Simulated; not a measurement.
# Band gap of LaBiS2O (P4/nmm) from density functionals to GW, part 2 of 2

What gap does each level of theory give for LaBiS2O (P4/nmm), and in what time?

Density functionals, hybrids and G0W0, plane waves, PAW. Known limits of the many-body steps: finite bands, screening cutoff and k mesh; no spin-orbit coupling in G0W0.

So far. Step 5 (HSE06+SOC on the 4×4×2 mesh): Over mesh and listed points the gap is 0.869 eV, direct, at k = (0.000, 0.500, 0.000). HSE06+SOC against HSE06: 0.869 − 1.351 = −0.482 eV, with the same mesh, set of files (read in its fully relativistic form for the spin-orbit run) and cutoff, and both edges at the same k points.

In doubt: masses and optical values from hybrid runs of this build are listed as unsure (step 7), which bears on the screening that GW takes from such a start.

### Step 7. G0W0@HSE06, 6×6×2 mesh, 1497 empty bands, screening to 200 eV, hard PAW files

This step: G0W0 on HSE06, plane waves, PAW.

Input file input.yaml:

```yaml
crystal:
  lattice:
    - [4.055497, 0.0, 0.0]
    - [0.0, 4.055497, 0.0]
    - [0.0, 0.0, 14.173265]
  atoms:
    - { symbol: La, position: [0.5, 0.0, 0.587742] }
    - { symbol: La, position: [0.0, 0.5, 0.412258] }
    - { symbol: Bi, position: [0.0, 0.5, 0.867775] }
    - { symbol: Bi, position: [0.5, 0.0, 0.132225] }
    - { symbol: S, position: [0.5, 0.0, 0.89002] }
    - { symbol: S, position: [0.0, 0.5, 0.10998] }
    - { symbol: S, position: [0.0, 0.5, 0.690201] }
    - { symbol: S, position: [0.5, 0.0, 0.309799] }
    - { symbol: O, position: [0.0, 0.0, 0.5] }
    - { symbol: O, position: [0.5, 0.5, 0.5] }
kpoints:
  mp_grid: { grid: [6, 6, 2] }
hamiltonian:
  xc: hse06
  pseudopotentials: { kind: paw, source: dft }
scf:
  occupations: { method: fixed }
gw:
  n_empty_bands: 1497
  ecut_chi: 200.0
  qp_bands: [v3, c3]
  qp_kpoints: band_edges
  screening: { model: contour_deformation }
```

Command:

```
$ dft run input.yaml --threads 16 --pin off --max-ram 82944MiB --backend cuda --events-out ev --progress --plain --runs-dir out --devices 1 --max-vram 78GiB
```

Numbers of over 12 decimals in the logs are rounded to 6 here.

The log of the run:

```text
GPUs: using 1 of 1 available (devices: 1).
[...]
Crystal: 10 atoms, lattice volume = 233.108 Å³
Basis set: ecut = 930 eV, 15035 PW (Γ)
Bands: 63, of which v1, the nominal top of the filled ones, is band 52 counted from 1 (51 counted from 0)
Symmetry: 16 space group operations
[...]
k-points: 20 of 72
[...]
3    52      7.3554   -19.6656     2.3673   -17.0525  0.7509     7.1081     7.1095  root
     3    53     11.7922    -9.4748    -4.0133   -13.3786  0.7630    11.6830    11.6827  root
     3    54     11.9993    -9.2108    -4.0822   -13.2674  0.7758    11.9737    11.9737  root
[...]
18    52      6.6733   -18.4088     2.1693   -16.0317  0.7427     6.4644     6.4655  root
    18    53     12.3456    -9.4816    -4.1417   -13.6328  0.7759    12.3551    12.3551  root
    18    54     12.3456    -9.4816    -4.1417   -13.6328  0.7759    12.3551    12.3551  root
    18    55     13.0772    -6.8710    -4.2389   -10.9597  0.7787    12.9275    12.9270  root
```

Wall time 14 min (1 × NVIDIA GB200 (shared by 2 runs) with 16 threads of Arm Neoverse V2, shared host); peak memory 20 GiB; 27 min of CPU time.

Numbers from this step:

```
bands summed                                    : 1549
RPA ε∞ on this mesh (eigenvalues)               : 5.372, 11.60, 11.60
plane waves in the screening matrix             : 1517
G0W0 gap over the corrected points              : 1.476 eV
k of the valence top                            : 0, -0.5, 0
k of the conduction bottom                      : 0, -0.5, 0
starting gap on the mesh                        : 1.346 eV
Z at the valence top                            : 0.7677
Z at the conduction bottom                      : 0.7889
least direct G0W0 gap over the corrected points : 1.476 eV
```

Over 12 of 20 irreducible mesh points the G0W0 gap is 1.476 eV, direct, at k = (0.000, -0.500, 0.000). The HSE06 gap of this run on the mesh is 1.346 eV. The two states that bound the G0W0 gap lie that far apart at the start, so the correction of the gap is 1.476 − 1.346 = +0.130 eV. G0W0@HSE06 against G0W0@LDA with 1549 bands: 1.476 − 1.242 = +0.234 eV, with the same mesh, files and cutoffs, and both edges at the same k points. The program's warnings for this run: metallic iterate.

### Step 8. G0W0@r2SCAN, 6×6×2 mesh, 1497 empty bands, screening to 200 eV, hard PAW files

This step: G0W0 on r2SCAN, plane waves, PAW.

input.yaml: that of step 7 with these lines changed.

```diff
@@ -19,3 +19,3 @@
 hamiltonian:
-  xc: hse06
+  xc: r2scan
   pseudopotentials: { kind: paw, source: dft }
```

The log of the run:

```text
GPUs: using 1 of 1 available (devices: 1).
[...]
Crystal: 10 atoms, lattice volume = 233.108 Å³
Basis set: ecut = 1050 eV, 18023 PW (Γ), exchange–correlation on 192×192×720 points (64 copies of the dense FFT grid, shifted against one another)
Bands: 63, of which v1, the nominal top of the filled ones, is band 52 counted from 1 (51 counted from 0)
Symmetry: 16 space group operations
[...]
k-points: 20 of 72
[...]
5    53     10.0653   -10.5150    -3.3884   -13.8544  0.7645    10.0163    10.0162  root
     5    54     10.3663   -10.2222    -3.5495   -13.7961  0.7645    10.3908    10.3908  root
[...]
18    52      7.1108   -18.5757     2.4010   -15.7320  0.7233     6.6616     6.6681  root
    18    53     12.1001   -10.3236    -4.5228   -15.2162  0.7560    12.4742    12.4699  root
    18    54     12.1001   -10.3236    -4.5228   -15.2162  0.7560    12.4742    12.4699  root
    18    55     12.8150   -11.9872    -6.2329   -19.5413  0.7397    14.1810    14.1361  root
[key lines of the parts left out:]
SCF converged after 10 iterations
```

It took 3.5 min on 1 × NVIDIA GB200 (shared by 2 runs) with 16 threads; peak memory 21 GiB.

Numbers from this step:

* bands summed: 1549
* RPA ε∞ on this mesh (eigenvalues): 6.089, 13.92, 13.92
* plane waves in the screening matrix: 1517
* G0W0 gap over the corrected points: 1.381 eV
* k of the valence top: 0, -0.5, 0
* k of the conduction bottom: 0, -0.5, 0
* starting gap on the mesh: 1.143 eV
* Z at the valence top: 0.7507
* Z at the conduction bottom: 0.7737
* least direct G0W0 gap over the corrected points: 1.381 eV

Over 14 of 20 irreducible mesh points the G0W0 gap is 1.381 eV, direct, at k = (0.000, -0.500, 0.000). The r2SCAN gap of this run on the mesh is 1.143 eV. The two states that bound the G0W0 gap lie that far apart at the start, so the correction of the gap is 1.381 − 1.143 = +0.238 eV. G0W0@r2SCAN against G0W0@HSE06 with 1549 bands: 1.381 − 1.476 = −0.095 eV. The runs also differ in plane-wave cutoff (930 eV and 1050 eV), so how much of this comes from the start alone is not known. The program marks 1 of the 84 corrected levels as in doubt (Σc rises), neither edge state among them.

### Step 9. The ladder

Each gap is the least one over the points named; times are wall times on shared hosts, not benchmarks. A G0W0 time includes the run's own self-consistent start. Runs with listed points see these and the mesh alone, so an edge that moves elsewhere is missed. Rows marked * are further runs, not shown as steps, whose inputs differ from the G0W0 step on the same start in the columns given; solver thresholds can differ too. Symmetry makes (0.000, 0.500, 0.000) and (0.000, -0.500, 0.000) one point.

```
      level   mesh       files, cutoff  bands summed, screening                            points  gap (eV)             valence top       conduction bottom  least direct gap (eV)     time
        LDA  6×6×2  soft_2 PAW, 420 eV                        -                     mesh and path     0.827                       Γ   (0.000, 0.500, 0.000)                  0.829    1.5 s
    LDA+SOC  6×6×2  soft_2 PAW, 420 eV                        -            mesh and listed points     0.480   (0.000, 0.500, 0.000)   (0.000, 0.500, 0.000)                  0.480    1.9 s
      HSE06  4×4×2  soft_2 PAW, 420 eV                        -            mesh and listed points     1.351   (0.000, 0.500, 0.000)   (0.000, 0.500, 0.000)                  1.351     11 s
  HSE06+SOC  4×4×2  soft_2 PAW, 420 eV                        -            mesh and listed points     0.869   (0.000, 0.500, 0.000)   (0.000, 0.500, 0.000)                  0.869     41 s
  G0W0@LDA*  6×6×2    hard PAW, 930 eV              747, 120 eV  15 of 20 irreducible mesh points     1.192  (0.000, -0.500, 0.000)  (0.000, -0.500, 0.000)                  1.192     79 s
   G0W0@LDA  6×6×2    hard PAW, 930 eV             1549, 200 eV  15 of 20 irreducible mesh points     1.242  (0.000, -0.500, 0.000)  (0.000, -0.500, 0.000)                  1.242  4.4 min
 G0W0@HSE06  6×6×2    hard PAW, 930 eV             1549, 200 eV  12 of 20 irreducible mesh points     1.476  (0.000, -0.500, 0.000)  (0.000, -0.500, 0.000)                  1.476   14 min
G0W0@r2SCAN  6×6×2   hard PAW, 1050 eV             1549, 200 eV  14 of 20 irreducible mesh points     1.381  (0.000, -0.500, 0.000)  (0.000, -0.500, 0.000)                  1.381  3.5 min
```

### Step 10. Outcome

- LDA, over mesh and path: 0.827 eV
- LDA+SOC, over mesh and listed points: 0.480 eV
- HSE06, over mesh and listed points: 1.351 eV
- HSE06+SOC, over mesh and listed points: 0.869 eV
- G0W0@LDA (1549 bands, 6×6×2), over 15 of 20 irreducible mesh points: 1.242 eV
- G0W0@HSE06, over 12 of 20 irreducible mesh points: 1.476 eV
- G0W0@r2SCAN, over 14 of 20 irreducible mesh points: 1.381 eV
- known limits: finite bands, screening cutoff and k mesh; no spin-orbit coupling in G0W0

**Reading.** The rows run from 0.480 eV (LDA+SOC) to 1.476 eV (G0W0@HSE06). They differ in mesh, files, plane-wave cutoff, bands and screening cutoff of G0W0 and the points over which the gap was sought as well as in level, so only pairs that share these are like for like. HSE06+SOC against HSE06: 0.869 − 1.351 = −0.482 eV, with the same mesh, set of files (read in its fully relativistic form for the spin-orbit run) and cutoff, and both edges at the same k points. The spin-orbit run sees mesh and listed points alone, so its gap is an upper bound: the coupling can move an edge off these points, and the change over the zone, its sign included where it is small, is not known. G0W0@HSE06 against G0W0@LDA with 1549 bands: 1.476 − 1.242 = +0.234 eV, with the same mesh, files and cutoffs, and both edges at the same k points. G0W0@LDA (1549 bands, 6×6×2) moves the gap of its own start on the mesh by 1.242 − 0.829 = +0.413 eV, with other states at the edges (they lie 0.835 eV apart at the start). Both edges that LDA shows over mesh and path lie at k points where levels were corrected. G0W0 has the valence top at another k point than that. Levels at other points were not corrected, so a lower G0W0 gap elsewhere in the zone is not ruled out. G0W0@HSE06 moves the gap of its own start on the mesh by 1.476 − 1.346 = +0.130 eV, between the same two levels. Both edges that HSE06 shows over mesh and listed points lie at k points where levels were corrected. Levels at other points were not corrected, so a lower G0W0 gap elsewhere in the zone is not ruled out. G0W0@r2SCAN moves the gap of its own start on the mesh by 1.381 − 1.143 = +0.238 eV, between the same two levels. No r2SCAN run over points off the mesh is shown, so for G0W0@r2SCAN the gap over the whole zone is not known. What spin-orbit coupling does to the G0W0 levels was not computed, so no sum with the G0W0 gap is formed. For G0W0@LDA: from 747 bands and 120 eV to 1549 bands and 200 eV the gap moves by 1.242 − 1.192 = +0.050 eV; bands and screening cutoff rise together, so their parts are not told apart. Two runs can't test a law of convergence, so the limit is not known. The other G0W0 rows are shown at one basis each (1549 bands), so their distance from the limit is not known here. For G0W0@LDA (1549 bands, 6×6×2): the program marks 1 of the 90 corrected levels as in doubt (energies apart), neither edge state among them. For G0W0@HSE06: the program's warnings for this run: metallic iterate. For G0W0@r2SCAN: the program marks 1 of the 84 corrected levels as in doubt (Σc rises), neither edge state among them. The G0W0 runs are scalar-relativistic. The cell holds La; where the f levels lie against the gap was not analysed here. No pair of G0W0 runs that differ in the mesh alone is shown (6×6×2 is a supercell whose nearest images lie 24 Å apart), so the error from the mesh is not known here. G0W0 is shown with one set of atomic data (hard PAW), so the error from the files is not known here. Failed or unusable runs of this series, left out of the table: G0W0@LDA (6×6×2 mesh, all-electron files, 1497 empty bands) was refused by the program for memory; G0W0@PBE0 (6×6×2 mesh, hard PAW files, 930 eV, 1497 empty bands) reached its time limit after 10 min.

[Paths, hosts, dates, memory and timing lines, banners, echoed tables and standing remarks are left out of the program output.]

[Logs are printed without paths, hosts, clocks, repeated set-up lines and the standing remarks that a program may print on its own settings, such as how far it seeks lower states.]

[Runs of the session that timed out or met a known fault of the program may be left out.]

[Cells called generated may have been cut or substituted from an entry of the Crystallography Open Database or the Materials Project.]

[Hosts, paths, dates, database ids (printed as entryN), source tags and the programs' standing remarks are cut or masked in the printed files.]

[Where an RPA ε∞ is given, it is that of the G0W0 mesh and is not shown converged in it. Names of k-points follow the symmetry that the program found, which can be lower than the space group named. Band edges on a path are those of the sampled points; other points can move an edge, and change direct to indirect where valleys lie close.]

[Hybrid gaps are those of their k-mesh and are not shown converged in it.]
